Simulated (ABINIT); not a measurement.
# KF (Carobbiite): G0W0 in ABINIT against the bands in the screening

Aim: move the bands in the screening of a G0W0 run on KF (Carobbiite) over a wide range.

Calculated with ABINIT 10.8.3; LDA and many-body steps on it, plane waves.

**1. The structure**

Symmetry: Fm-3m, No. 225, cubic system. Conventional cell: a = 5.344 Å, b = 5.344 Å, c = 5.344 Å, α = 90.00°, β = 90.00°, γ = 90.00°. Nearest to K lie 6 F at 2.67 Å. Nearest to F lie 6 K at 2.67 Å. Farther neighbours and most contacts between anions are not listed.

The cell and positions come from the Crystallography Open Database and are kept as given unless a step says otherwise.

**2. Screening, 4×4×4 mesh, 16 bands, screening to 106.1 eV**

This step: ABINIT 10.8.3; RPA screening on LDA, plane waves, norm-conserving pseudopotentials.

The RPA dielectric matrix is built and inverted for each q.

Input file run.abi:

```
acell 3*1.0 Angstrom
rprim 
  -0.000000000000 2.671850000000 2.671850000000
  2.671850000000 -0.000000000000 2.671850000000
  2.671850000000 2.671850000000 0.000000000000
ntypat 2
znucl 19 9
natom 2
typat 1 2
xred 
  0.000000000000 0.000000000000 0.000000000000
  0.500000000000 0.500000000000 0.500000000000
pp_dirpath "pseudos"
pseudos "K.upf, F.upf"
ecut 36
ngkpt 4 4 4
nshiftk 1
shiftk 0 0 0
kptopt 1
chksymbreak 0
istwfk *1
occopt 1
irdwfk 1
optdriver 3
nband 16
ecuteps 3.9
inclvkb 2
awtr 1
symchi 1
indata_prefix "in"
outdata_prefix "out"
tmpdata_prefix "tmp"
```

On the command line:

```sh
> OMP_NUM_THREADS=1 mpirun -n 4 abinit run.abi > log
```

The log of the run:

```text
.Version 10.8.3 of ABINIT. v10.8.2 released Aug 2026.

 Symmetries : space group Fm -3 m (#225); Bravais cF (face-center cubic)
[... echo of the input left out ...]
== DATASET  1 ==================================================================
-   mpi_nproc: 4, omp_nthreads: 1 (-1 if OMP is not activated)

--- !DatasetInfo
iteration_state: {dtset: 1, }
dimensions: {natom: 2, nkpt: 8, mband: 16, nsppol: 1, nspinor: 1, nspden: 1, mpw: 2685, }
cutoff_energies: {ecut:  36.0, pawecutdg:  -1.0, }
electrons: {nelect:   1.60000000E+01, charge:   0.00000000E+00, occopt:   1.00000000E+00, tsmear:   1.00000000E-02, }

 SCREENING: Calculation of the susceptibility and dielectric matrices

 Based on a program developped by R.W. Godby, V. Olevano, G. Onida, and L. Reining.
 Incorporated in ABINIT by V. Olevano, G.-M. Rignanese, and M. Torrent.
.Using double precision arithmetic ; gwpc =  8

[... cell and pseudopotentials left out ...]
--------------------------------------------------------------------------------

 ==== K-mesh for the wavefunctions ====
 Number of points in the irreducible wedge :     8
[... list of points left out ...]
 Together with 48 symmetry operations and time-reversal symmetry
 yields    64 points in the full Brillouin Zone.

 ==== Q-mesh for the screening function ====
 Number of points in the irreducible wedge :     8
[... list of points left out ...]
 Together with 48 symmetry operations and time-reversal symmetry
 yields    64 points in the full Brillouin Zone.

 setmesh: FFT mesh size selected  =    25x   25x   25
          total number of points  =        15625

 vcoul_init : cutoff-mode = AUXILIARY_FUNCTION
 q-points for optical limit:   1
     1)      0.000010    0.000020    0.000030

- screening: taking advantage of time-reversal symmetry
- Maximum band index for partially occupied states nbvw = 8
- Remaining bands to be divided among processors   nbcw = 8
- Number of bands treated by each node ~2

 Number of electrons calculated from density =   16.0000; Expected =   16.0000
 average of density, n =  0.062152
 r_s =    1.5661
 omega_plasma =   24.0483 [eV]

 calculating chi0 at frequencies [eV] :
  1    0.000000E+00    0.000000E+00
  2    0.000000E+00    2.404829E+01

--------------------------------------------------------------------------------
  q-point number  1        q = ( 0.000000, 0.000000, 0.000000) [r.l.u.]
--------------------------------------------------------------------------------
[... chi0 elements left out ...]
 For q-point:  0.000010 0.000020 0.000030
  dielectric constant =   1.8391
  dielectric constant without local fields =   2.0020

  Average fulfillment of the sum rule on Im[epsilon] for q-point    1 :     14.86  [%]
[... wings left out ...]
  q-point number  2        q = ( 0.250000, 0.000000, 0.000000) [r.l.u.]
--------------------------------------------------------------------------------
[... chi0 elements left out ...]
  Average fulfillment of the sum rule on Im[epsilon] for q-point    2 :     35.03  [%]

 [... 6 further q-points ...]
```

Wall time 3 s (4 MPI ranks of Arm Neoverse V1, shared host); peak memory 0.11 GiB; 12 s of CPU time.

Numbers from this step:

* ε∞ with local fields, on this mesh, along the program's q direction: 1.839
* the same without local fields: 2.002
* plasma frequency: 24.05 eV
* plane waves in the screening matrix: 113

Local fields lower ε∞ by 8 %. On a Γ-centred mesh this coarse the value itself is usually too large, while a short band sum pulls it down.

**3. 16 bands**

The self-energy is evaluated for the states that the input lists, and the levels follow from it, in one-shot runs by the linearised quasiparticle equation.

This step: G0W0 on LDA, plane waves, norm-conserving pseudopotentials.

run.abi: that of step 2 with these lines changed.

```diff
@@ -23,8 +23,15 @@
 irdwfk 1
-optdriver 3
-nband 16
+optdriver 4
+nband 29
+gwcalctyp 0
+ecutsigx 36
+symsigma 1
+nkptgw 1
+kptgw 
+  0.0000000000 0.0000000000 0.0000000000
+bdgw 
+  6 12
 ecuteps 3.9
-inclvkb 2
-awtr 1
-symchi 1
+irdscr 1
+ppmodel 1
 indata_prefix "in"
```

The log of the run:

```text
.Version 10.8.3 of ABINIT. v10.8.2 released Aug 2026.

 Symmetries : space group Fm -3 m (#225); Bravais cF (face-center cubic)
[... echo of the input left out ...]
== DATASET  1 ==================================================================
-   mpi_nproc: 4, omp_nthreads: 1 (-1 if OMP is not activated)

--- !DatasetInfo
iteration_state: {dtset: 1, }
dimensions: {natom: 2, nkpt: 8, mband: 29, nsppol: 1, nspinor: 1, nspden: 1, mpw: 2685, }
cutoff_energies: {ecut:  36.0, pawecutdg:  -1.0, }
electrons: {nelect:   1.60000000E+01, charge:   0.00000000E+00, occopt:   1.00000000E+00, tsmear:   1.00000000E-02, }

 SIGMA: Calculation of the GW corrections

 Based on a program developped by R.W. Godby, V. Olevano, G. Onida, and L. Reining.
 Incorporated in ABINIT by V. Olevano, G.-M. Rignanese, and M. Torrent.
.Using double precision arithmetic ; gwpc =  8

[... cell and pseudopotentials left out ...]
--------------------------------------------------------------------------------

 ==== K-mesh for the wavefunctions ====
 Number of points in the irreducible wedge :     8
[... list of points left out ...]
 Together with 48 symmetry operations and time-reversal symmetry
 yields    64 points in the full Brillouin Zone.

 ==== Q-mesh for screening function ====
 Number of points in the irreducible wedge :     8
[... list of points left out ...]
 Together with 48 symmetry operations and time-reversal symmetry
 yields    64 points in the full Brillouin Zone.

 vcoul_init : cutoff-mode = AUXILIARY_FUNCTION
 q-points for optical limit:   1
     1)      0.000010    0.000020    0.000030
 setmesh: FFT mesh size selected  =    40x   40x   40
          total number of points  =        64000

 Number of electrons calculated from density =   16.0000; Expected =   16.0000
 average of density, n =  0.062152
 r_s =    1.5661
 omega_plasma =   24.0483 [eV]

 === KS Band Gaps ===
  >>>> For spin  1
   Minimum direct gap =   5.8215 [eV], located at k-point      :   0.0000  0.0000  0.0000
   Fundamental gap    =   5.8215 [eV], Top of valence bands at :   0.0000  0.0000  0.0000
                                       Bottom of conduction at :   0.0000  0.0000  0.0000
 SIGMA fundamental parameters:
 PLASMON POLE MODEL  1
 number of plane-waves for SigmaX                 2685
 number of plane-waves for SigmaC and W            113
 number of plane-waves for wavefunctions          2685
 number of bands                                    29
 number of independent spin polarizations            1
 number of spinorial components                      1
 number of k-points in IBZ                           8
 number of q-points in IBZ                           8
 number of symmetry operations                      48
 number of k-points in BZ                           64
 number of q-points in BZ                           64
 number of frequencies for dSigma/dE                 9
 frequency step for dSigma/dE [eV]                0.25
 number of omega for Sigma on real axis              0
 max omega for Sigma on real axis  [eV]           0.00
 zcut for avoiding poles [eV]                     0.10

 EPSILON^-1 parameters (SCR file):
 dimension of the eps^-1 matrix on file            113
 dimension of the eps^-1 matrix used               113
 number of plane-waves for wavefunctions          2685
 number of bands                                    16
 number of q-points in IBZ                           8
 number of frequencies                               2
 number of real frequencies                          1
 number of imag frequencies                          1

 matrix elements of self-energy operator (all in [eV])

 Perturbative Calculation

--- !SelfEnergy_ee
iteration_state: {dtset: 1, }
kpoint     : [   0.000,    0.000,    0.000, ]
spin       : 1
KS_gap     :    5.821
QP_gap     :   10.390
Delta_QP_KS:    4.569
data: !SigmaeeData |
     Band     E0 <VxcDFT>   SigX SigC(E0)      Z dSigC/dE  Sig(E)    E-E0       E
        6  -0.305 -21.597 -29.368   4.862   0.788  -0.268 -23.891  -2.294  -2.599
        7  -0.305 -21.597 -29.368   4.862   0.788  -0.268 -23.891  -2.294  -2.599
        8  -0.305 -21.597 -29.368   4.862   0.788  -0.268 -23.891  -2.294  -2.599
        9   5.516  -8.806  -4.130  -2.152   0.901  -0.109  -6.531   2.275   7.791
       10  10.239 -11.047  -4.836  -2.075   0.895  -0.117  -7.344   3.703  13.942
       11  10.239 -11.047  -4.836  -2.075   0.895  -0.117  -7.344   3.703  13.942
       12  10.239 -11.047  -4.836  -2.075   0.895  -0.117  -7.344   3.703  13.942

== END DATASET(S) ==============================================================
================================================================================

 -outvars: echo values of variables after computation  --------
           etotal      0.0000000000E+00
            nband          29
             nkpt           8
          spgroup         225
 [... the other variables as echoed above ...]

 Calculation completed.
```

The job ended after 2.8 s (4 MPI ranks; peak memory 0.14 GiB; 11 s of CPU time).

This step gave:

* G0W0 gap on the points computed: 10.39 eV
* starting gap on the mesh: 5.821 eV
* k of the valence top: 0, 0, 0
* k of the conduction bottom: 0, 0, 0
* Z at the valence top: 0.788
* Z at the conduction bottom: 0.901
* least direct G0W0 gap on the computed points: 10.39 eV

The gap on the mesh goes from 5.82 eV to 10.39 eV, a correction of +4.57 eV.

**4. Screening, 4×4×4 mesh, 29 bands, screening to 106.1 eV**

This step: RPA screening on LDA, plane waves, norm-conserving pseudopotentials.

run.abi: that of step 3 with these lines changed.

```diff
@@ -23,15 +23,8 @@
 irdwfk 1
-optdriver 4
+optdriver 3
 nband 29
-gwcalctyp 0
-ecutsigx 36
-symsigma 1
-nkptgw 1
-kptgw 
-  0.0000000000 0.0000000000 0.0000000000
-bdgw 
-  6 12
 ecuteps 3.9
-irdscr 1
-ppmodel 1
+inclvkb 2
+awtr 1
+symchi 1
 indata_prefix "in"
```

The log of the run:

```text
.Version 10.8.3 of ABINIT. v10.8.2 released Aug 2026.

 Symmetries : space group Fm -3 m (#225); Bravais cF (face-center cubic)
[... echo of the input left out ...]
== DATASET  1 ==================================================================
-   mpi_nproc: 4, omp_nthreads: 1 (-1 if OMP is not activated)

--- !DatasetInfo
iteration_state: {dtset: 1, }
dimensions: {natom: 2, nkpt: 8, mband: 29, nsppol: 1, nspinor: 1, nspden: 1, mpw: 2685, }
cutoff_energies: {ecut:  36.0, pawecutdg:  -1.0, }
electrons: {nelect:   1.60000000E+01, charge:   0.00000000E+00, occopt:   1.00000000E+00, tsmear:   1.00000000E-02, }

 SCREENING: Calculation of the susceptibility and dielectric matrices

 Based on a program developped by R.W. Godby, V. Olevano, G. Onida, and L. Reining.
 Incorporated in ABINIT by V. Olevano, G.-M. Rignanese, and M. Torrent.
.Using double precision arithmetic ; gwpc =  8

[... cell and pseudopotentials left out ...]
--------------------------------------------------------------------------------

 ==== K-mesh for the wavefunctions ====
 Number of points in the irreducible wedge :     8
[... list of points left out ...]
 Together with 48 symmetry operations and time-reversal symmetry
 yields    64 points in the full Brillouin Zone.

 ==== Q-mesh for the screening function ====
 Number of points in the irreducible wedge :     8
[... list of points left out ...]
 Together with 48 symmetry operations and time-reversal symmetry
 yields    64 points in the full Brillouin Zone.

 setmesh: FFT mesh size selected  =    25x   25x   25
          total number of points  =        15625

 vcoul_init : cutoff-mode = AUXILIARY_FUNCTION
 q-points for optical limit:   1
     1)      0.000010    0.000020    0.000030

- screening: taking advantage of time-reversal symmetry
- Maximum band index for partially occupied states nbvw = 8
- Remaining bands to be divided among processors   nbcw = 21
- Number of bands treated by each node ~5

 Number of electrons calculated from density =   16.0000; Expected =   16.0000
 average of density, n =  0.062152
 r_s =    1.5661
 omega_plasma =   24.0483 [eV]

 calculating chi0 at frequencies [eV] :
  1    0.000000E+00    0.000000E+00
  2    0.000000E+00    2.404829E+01

--------------------------------------------------------------------------------
  q-point number  1        q = ( 0.000000, 0.000000, 0.000000) [r.l.u.]
--------------------------------------------------------------------------------
[... chi0 elements left out ...]
 For q-point:  0.000010 0.000020 0.000030
  dielectric constant =   1.9344
  dielectric constant without local fields =   2.1293

  Average fulfillment of the sum rule on Im[epsilon] for q-point    1 :     30.98  [%]
[... wings left out ...]
  q-point number  2        q = ( 0.250000, 0.000000, 0.000000) [r.l.u.]
--------------------------------------------------------------------------------
[... chi0 elements left out ...]
  Average fulfillment of the sum rule on Im[epsilon] for q-point    2 :     50.13  [%]

 [... 6 further q-points ...]
```

The job ended after 4.3 s (4 MPI ranks; peak memory 0.42 GiB; 17 s of CPU time).

Numbers from this step:

- ε∞ with local fields, on this mesh, along the program's q direction: 1.934
- the same without local fields: 2.129
- plasma frequency: 24.05 eV
- plane waves in the screening matrix: 113

(Continued in part 2 of 2.)

[Paths, hosts, dates, memory and timing lines, banners, echoed tables and standing remarks are left out of the program output.]

[Logs are printed without paths, hosts, clocks, repeated set-up lines and the standing remarks that a program may print on its own settings, such as how far it seeks lower states.]

[Runs of the session that timed out or met a known fault of the program may be left out.]

[Hosts, paths, dates, database ids (printed as entryN), source tags and the programs' standing remarks are cut or masked in the printed files.]

[G0W0 gaps are taken among the corrected bands and points alone; a level outside them can change the order at an edge.]

[Where the unnamed code stands beside ABINIT at settings called matched, ABINIT's density can come from a denser mesh and the files from another edition; pairs whose starting gaps differed by over 0.03 eV were left out, so agreement reads better than it is.]
